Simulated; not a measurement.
# LiCl (Fm-3m): a sound gap and some common mistakes

Aim: a reference run on LiCl (Fm-3m), then inputs with one mistake each.

Method: DFT, PBE, plane waves, PAW; PAW set soft_1.

## 1. Starting point

It takes space group Fm-3m (No. 225, cubic). The conventional cell has a = 5.143 Å, b = 5.143 Å, c = 5.143 Å, α = 90.00°, β = 90.00°, γ = 90.00°. Nearest to Li lie 6 Cl at 2.57 Å. Nearest to Cl lie 6 Li at 2.57 Å. Farther neighbours and most contacts between anions are not listed.

The cell and positions come from the Crystallography Open Database and are kept as given unless a step says otherwise.

## 2. The sound run: PBE bands

Levels along a band path, at the cheap level, show where the edges lie and whether the meshes to come will hold them.

File input.yaml:

```yaml
crystal:
  lattice:
    - [0.0, 2.5715, 2.5715]
    - [2.5715, 0.0, 2.5715]
    - [2.5715, 2.5715, 0.0]
  atoms:
    - { symbol: Li, position: [0.0, 0.0, 0.0] }
    - { symbol: Cl, position: [0.5, 0.5, 0.5] }
kpoints:
  mp_grid: { grid: [8, 8, 8] }
  band_path:
    path:
      - [[0.0, 0.0, 0.0], [0.5, 0.0, 0.5], [0.625, 0.25, 0.625]]
      - [[0.375, 0.375, 0.75], [0.0, 0.0, 0.0], [0.5, 0.5, 0.5], [0.5, 0.25, 0.75], [0.5, 0.0, 0.5]]
    npoints: 10
hamiltonian:
  xc: pbe
  pseudopotentials: { kind: paw, paw: { folder: soft_1 } }
scf:
  occupations: { method: fermi_dirac, width: 0.02 }
  n_extra_bands: 4
output:
  eigenvalues: true
```

Run with:

```
> dft run input.yaml --threads 24 --pin off --max-ram 82944MiB --backend cuda --events-out ev --progress --plain --runs-dir out --devices 1 --max-vram 78GiB
```

Numbers of over 12 decimals in the logs are rounded to 6 here.

Log:

```text
scf.n_extra_bands = 4 over 5 filled bands (N_el = 10.0): the run solves 9 bands
GPUs: using 1 of 1 available (devices: 1).
Engine: dft, aarch64-unknown-linux-gnu
Pseudopotentials: kind: paw
Pseudopotential: Li, paw, valence charge 3, recommended cutoff 420 eV (normal), soft_1/Li.paw
Pseudopotential: Cl, paw, valence charge 7, recommended cutoff 420 eV (normal), soft_1/Cl.paw
Functional definition: PBE
  parameter kappa = 0.804
  parameter beta = 0.066725
  exchange = pbe_x(kappa = kappa, mu = beta*pi^2/3)
  correlation = pbe_c(beta = beta)
device memory: the entry about to start is reckoned to put 0.6 GiB on a device that reports 168.3 GiB free (of which the cap on the GPU budget leaves the run 78.0 GiB)
GPU FFT provider: cuFFT
GPU libraries: cuBLAS 13.8.1, cuFFT 12.4.0, cuSOLVER 12.3.2
GPU matrix products: emulated (plane waves: as basis.precision tells), large ones in fixed point in workspaces of 1.00 GiB
Crystal: 2 atoms, lattice volume = 34.009 Å³
Basis set: ecut = 420 eV, 645 PW (Γ)
Bands: 9, of which v1, the nominal top of the filled ones, is band 5 counted from 1 (4 counted from 0)
Symmetry: 48 space group operations
Space group: Fm-3m (ITA 225), of the structure as read, at distance tolerance 3.2e-5 Å
k-points: 29 of 512
Non-local potential: Li, projectors of the file, l = 0: 3, l = 1: 2, l = 2: 1
Non-local potential: Cl, projectors of the file, l = 0: 2, l = 1: 2, l = 2: 1
PAW form: soft (Blöchl's): semilocal exchange-correlation on the pseudo side does not see the compensation charge
PAW one-centre angular grid: Li, 110 points (default); XC on 96 Gauss nodes
PAW one-centre angular grid: Cl, 110 points (default); XC on 64 Gauss nodes
Initial density: superposition of atomic densities (chi_scale 0.1, normalization cell, long waves kept (reshape's long-wave potential 0.00 eV rms))
Initial wavefunctions: pseudopotential atomic-orbital guess
GPU buffer pool allocated for 15625 grid points (all kernels)
GPU transforms: local potential and band sums: pruned to the plane-wave sphere, on 25×25×25
Functional: x = pbe(κ = 0.804, μ = 0.219515), c = pbe(β = 0.066725)
SCF iter   1: F=—  HF=-1287.810545 eV  |F-HF|=—  |Δ(HF+E_count)|=         —  Δρ=2.86e-2  dr2=1.94e-1  ethr=3.10e-3  ⟨swp⟩=6.2  Hψ=2162  notcnv=0
preconditioner: auto → none  [insulator: Δε(μ)=5.859 eV  Ē_g=13.747 eV  σ=0.020 eV  W_gap=1.00  n_scr=8 (ndim 8)  ℏωp=18.0 eV  f_vac=0.000  D(μ)=0.00/eV (n_scr^D=0)  ε∞_Penn≈2.7]
SCF iter   2: F=—  HF=-1287.825932 eV  |F-HF|=—  |Δ(HF+E_count)|=   1.54e-2  Δρ=1.36e-2  dr2=4.20e-2  ethr=1.94e-3  ⟨swp⟩=2.1  Hψ=611  notcnv=0
SCF iter   3: F=—  HF=-1287.835441 eV  |F-HF|=—  |Δ(HF+E_count)|=   9.51e-3  Δρ=2.77e-3  dr2=2.34e-3  ethr=4.20e-4  ⟨swp⟩=2.1  Hψ=470  notcnv=0
SCF iter   4: F=—  HF=-1287.835115 eV  |F-HF|=—  |Δ(HF+E_count)|=   3.26e-4  Δρ=4.64e-4  dr2=4.80e-5  ethr=2.34e-5  ⟨swp⟩=2.6  Hψ=471  notcnv=0
SCF iter   5: F=—  HF=-1287.835172 eV  |F-HF|=—  |Δ(HF+E_count)|=   5.71e-5  Δρ=7.88e-5  dr2=2.80e-6  ethr=4.80e-7  ⟨swp⟩=2.6  Hψ=409  notcnv=0
SCF iter   6: F=-1287.835171 eV  HF=-1287.835171 eV  |F-HF|=1.16e-10  |Δ(HF+E_count)|=   9.66e-7  Δρ=7.29e-6  dr2=1.38e-8  ethr=1.00e-9  ⟨swp⟩=2.5  Hψ=1156  notcnv=0
SCF 1 converged in 6 iterations: F = -1287.835171 eV  dr2 = 1.38e-8
[...]
device memory: the entry about to start is reckoned to put 0.6 GiB on a device that reports 168.2 GiB free (of which the cap on the GPU budget leaves the run 78.0 GiB)
NSCF: frozen V_eff on 62 k-points, pencils in batches of 32, up to order 44
SCF converged after 6 iterations
Free energy (F): -1287.835171 eV
Harris-Foulkes:  -1287.835171 eV  (|F-HF|=1.16e-10)
Internal energy: -1287.835171 eV  (E = F + TS)
E sigma→0 (E₀):  -1287.835171 eV
Fermi energy:    4.786985 eV
--- Per-component energies (eV) ---
  E_band       = -104.012683
  E_kinetic    = 169.914638
  E_local      = -328.895451  (includes V_loc(G=0)·N_el)
  E_nonlocal   = 11.492119
  E_hartree    = 96.616510
  E_xc         = -117.311181
  E_vxc        = -129.219709  (∫ρ·V_xc dr)
  E_paw        = -683.307939  (= ΣΔE_a)
  E_vpaw       = -20.539162  (= ΣTr[D̂ρ^β])
  E_aug_tail   = 0.000363  (compensation charges beyond the density's cutoff)
  E_ewald      = -436.344230
  E_smearing   = -0.000000  (= −TS)
  E_closure    = 0.000000  (closes the sum)
  Σ components = -1287.835171   (vs F -1287.835171, Δ=0.00e0)
--- Band table (eV; the first three rows and the last of 29) ---
  k-point 0: bands = ["-41.9035", "-11.7520", "1.6181", "1.6181", "1.6181", "7.9052", "13.4049", "13.4049", "13.4049"]
  k-point 1: bands = ["-41.9032", "-11.6777", "1.0975", "1.5777", "1.5777", "8.3666", "12.6667", "13.3245", "13.3245"]
  k-point 2: bands = ["-41.9022", "-11.4888", "0.0552", "1.4855", "1.4855", "8.8038", "12.2204", "12.2204", "12.5121"]
  k-point 28: bands = ["-41.9001", "-10.9627", "-0.4718", "-0.4718", "0.5713", "11.0752", "11.7010", "11.9795", "11.9795"]
```

Elapsed: 0.92 s, on 1 × NVIDIA GB200 (shared by 2 runs) with 24 threads of Arm Neoverse V2, shared host; peak memory 0.97 GiB.

In the SCF lines HF is the Harris–Foulkes energy and dr2 the Hartree energy of the density residual, in eV; the loop may stop once dr2 is under the threshold and the program's other checks hold. Hψ counts applications of the Hamiltonian.

This step gave:

```yaml
filled_bands: 5
gap: 6.284 eV
valence_top_at: k = (0.075, 0.075, 0.150)
conduction_bottom_at: Γ
least_direct_gap: 6.287 eV
```

The gap is indirect, with the least direct gap 0.003 eV higher.

## 3. Faulty input 1

input.yaml, the sections that differ from step 2:

```yaml
kpoints:
  mp_grid: { grid: [8, 8, 8] }
  band_path:
    path:
      - [0.0, 0.0, 0.0]
      - [0.5, 0.0, 0.5]
      - [0.625, 0.25, 0.625]
      - [0.375, 0.375, 0.75]
      - [0.5, 0.5, 0.5]
      - [0.5, 0.25, 0.75]
      - [0.075, 0.075, 0.15]
    npoints: 1
scf:
  occupations: { method: fermi_dirac, width: 0.05 }
  n_extra_bands: 4
  max_iter: 60
total_charge: 1
# crystal, hamiltonian, output: as in step 2
```

Log:

```text
[...]
GPUs: using 1 of 1 available (devices: 1).
[...]
GPU FFT provider: cuFFT
GPU libraries: cuBLAS 13.8.1, cuFFT 12.4.0, cuSOLVER 12.3.2
[...]
Crystal: 2 atoms, lattice volume = 34.009 Å³
Basis set: ecut = 420 eV, 645 PW (Γ)
Bands: 9, of which v1, the nominal top of the filled ones, is band 5 counted from 1 (4 counted from 0)
Symmetry: 48 space group operations
[...]
k-points: 29 of 512
[...]
GPU buffer pool allocated for 15625 grid points (all kernels)
[...]
SCF iter   1: F=—  HF=-1287.904449 eV  |F-HF|=—  |Δ(HF+E_count)|=         —  Δρ=7.62e-2  dr2=1.30e0  ethr=3.10e-3  ⟨swp⟩=5.2  Hψ=2164  notcnv=0
[...]
SCF iter   7: F=-1288.776669 eV  HF=-1288.776669 eV  |F-HF|=1.51e-8  |Δ(HF+E_count)|=   1.52e-6  Δρ=6.92e-6  dr2=1.02e-8  ethr=1.11e-9  ⟨swp⟩=5.1  Hψ=1690  notcnv=0
SCF 1 converged in 7 iterations: F = -1288.776669 eV  dr2 = 1.02e-8
[...]
NSCF: frozen V_eff on 7 k-points
SCF converged after 7 iterations
Free energy (F): -1288.776669 eV
[...]
Internal energy: -1288.742120 eV  (E = F + TS)
E sigma→0 (E₀):  -1288.759394 eV
Entropy (-TS):   -0.034549 eV (-17.274 meV/atom)
Fermi energy:    0.298508 eV
[...]
--- Band table (eV; the first three rows and the last of 29) ---
[...]
```

Wall time 1.3 s (1 × NVIDIA GB200 (shared by 2 runs) with 24 threads); peak memory 0.97 GiB.

It printed:

```
Fermi energy : 0.2985 eV
```

**Question.** What is wrong here?

The run ended normally, though the input holds a fault or crude settings.

The fault: a charged cell. The added or removed charge fills or empties states, and the cell is no longer the neutral crystal; it is another system.

## 4. Faulty input 2

Edit input.yaml of step 3 so:

```diff
@@ -24,3 +24,3 @@
 scf:
-  occupations: { method: fermi_dirac, width: 0.05 }
+  occupations: { method: fermi_dirac, width: 0.02 }
   n_extra_bands: 4
@@ -29,2 +29,3 @@
   eigenvalues: true
-total_charge: 1
+basis:
+  ecutwfc: 60
```

Log:

```text
Warning: basis.ecutwfc = 60 eV is below the records' recommended 420 eV, and the density's cutoff is lower with it unless basis.ecutrho_ratio is high enough to keep the records' density cutoff: compare with a run at a higher cutoff
Warning: basis.ecutrho_ratio 4 (ecutrho = 240 eV, dense FFT grid 10×10×10): the grid does not resolve the core-correction charge of Cl (measure 2.45 e/Å^2.5); warned from 0.08. The energy and each atom's force then go with where the atoms sit on the grid: [figures from the program's tests cut] If this deck is also warned that a cutoff or its ratio is below what is recommended, mend that before anything below. First try basis.xc_grid, which is 1 on this run (the dense grid itself), where it is not refused (2, then 3). Above 1 the core-correction charge is laid on the exchange–correlation grid, and this warning is never given, whether or not the level is enough: [rest of the remark cut]
[...]
GPUs: using 1 of 1 available (devices: 1).
[...]
GPU FFT provider: cuFFT
GPU libraries: cuBLAS 13.8.1, cuFFT 12.4.0, cuSOLVER 12.3.2
[...]
Crystal: 2 atoms, lattice volume = 34.009 Å³
Basis set: ecut = 60 eV, 27 PW (Γ)
Bands: 9, of which v1, the nominal top of the filled ones, is band 5 counted from 1 (4 counted from 0)
Symmetry: 48 space group operations
[...]
k-points: 29 of 512
[...]
GPU buffer pool allocated for 1000 grid points (all kernels)
GPU transforms: local potential and band sums: the whole-box path, slower on large boxes, on 9×9×9 (no pruned transform is built for box sides of 9 points)
[...]
SCF iter   1: F=—  HF=-1260.816666 eV  |F-HF|=—  |Δ(HF+E_count)|=         —  Δρ=1.74e-1  dr2=1.04e1  ethr=3.10e-3  ⟨swp⟩=4.1  Hψ=1607  notcnv=0
[...]
SCF iter   7: F=-1254.728611 eV  HF=-1254.728611 eV  |F-HF|=2.45e-10  |Δ(HF+E_count)|=   8.00e-9  Δρ=1.00e-6  dr2=5.41e-10  ethr=2.49e-10  ⟨swp⟩=1.0  Hψ=745  notcnv=0
SCF 1 converged in 7 iterations: F = -1254.728611 eV  dr2 = 5.41e-10
[...]
SCF converged after 7 iterations
Free energy (F): -1254.728611 eV
[...]
Internal energy: -1254.728611 eV  (E = F + TS)
E sigma→0 (E₀):  -1254.728611 eV
Fermi energy:    6.748689 eV
[...]
--- Band table (eV; the first three rows and the last of 29) ---
[...]
```

Elapsed: 0.85 s, on 1 × NVIDIA GB200 (shared by 2 runs) with 24 threads; peak memory 0.95 GiB.

It printed:

```
Fermi energy     : 6.749 eV
gap              : 4.235 eV
least direct gap : 4.235 eV
```

**Question.** What is the fault?

The run ended normally, though the input holds a fault or crude settings.

The fault: cutoff far too low. The basis can't hold the pseudo-orbitals, so levels and energy are far off. The gap by band count reads 4.24 eV against 6.28 eV.

## 5. Results

```yaml
sound_run: gap 6.28 eV
a_charged_cell: converged
cutoff_far_too_low: converged, gap 4.24 eV
```

1 of the 2 faulty inputs ran to the end and printed a gap: a normal exit is no proof of a sound input, and warnings, forces and pressure in the log are worth a look.

[Paths, hosts, dates, memory and timing lines, banners, echoed tables and standing remarks are left out of the program output.]

[Logs are printed without paths, hosts, clocks, repeated set-up lines and the standing remarks that a program may print on its own settings, such as how far it seeks lower states.]

[Runs of the session that timed out or met a known fault of the program may be left out.]

[Cells called generated may have been cut or substituted from an entry of the Crystallography Open Database or the Materials Project.]

[Hosts, paths, dates, database ids (printed as entryN), source tags and the programs' standing remarks are cut or masked in the printed files.]
